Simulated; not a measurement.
YS (Fm-3m), space group Fm-3m: vibrational modes at Γ.

Level of theory: DFT PBEsol, scalar-relativistic, plane waves, norm-conserving pseudopotentials. Settings: cutoff 979.61 eV, 16×16×16 k-mesh, Methfessel-Paxton occupations, smearing width 0.2 eV. With no gap, or one that is small against the smearing, the frequencies hang on the k mesh and the smearing, most of all near Kohn anomalies. The phonon runs are without spin polarisation, although the cell has an odd electron count.

Patterns of degenerate modes are one choice out of their space. The modes at Γ (shares of kinetic energy by element, %):

| mode | frequency (cm⁻¹) | symmetry | Y % | S % |
| --- | --- | --- | --- | --- |
| 1 | 0.0 | acoustic | 73 | 27 |
| 2 | 0.0 | acoustic | 73 | 27 |
| 3 | 0.0 | acoustic | 73 | 27 |
| 4 | 299.3 | T1u | 27 | 73 |
| 5 | 299.3 | T1u | 27 | 73 |
| 6 | 299.3 | T1u | 27 | 73 |

Displacements in mode 5 (299.3 cm⁻¹), the largest set to 1:
```
Y1   0.00  0.00 -0.36
S2   0.00  0.00  1.00
```

Describe the result.

The highest mode in this list at Γ, 299.3 cm⁻¹, is mostly motion of S (73 % of the kinetic energy). 2 atoms give 6 modes, of which three are translations at zero and 3 are optical. In the optical mode the centre of mass rests, so S takes the share M(Y)/(M(S) + M(Y)) = 73 % of the kinetic energy.

The run (DFPT phonons, PBEsol, YS, 2 atoms, k-mesh 16×16×16, cutoff 979.6 eV) took 43 s on 4 threads of Arm Neoverse V1, shared host.

[Logs are printed without paths, hosts, clocks, repeated set-up lines and the standing remarks that a program may print on its own settings, such as how far it seeks lower states.]

[Hosts, paths, dates, database ids (printed as entryN), source tags and the programs' standing remarks are cut or masked in the printed files.]
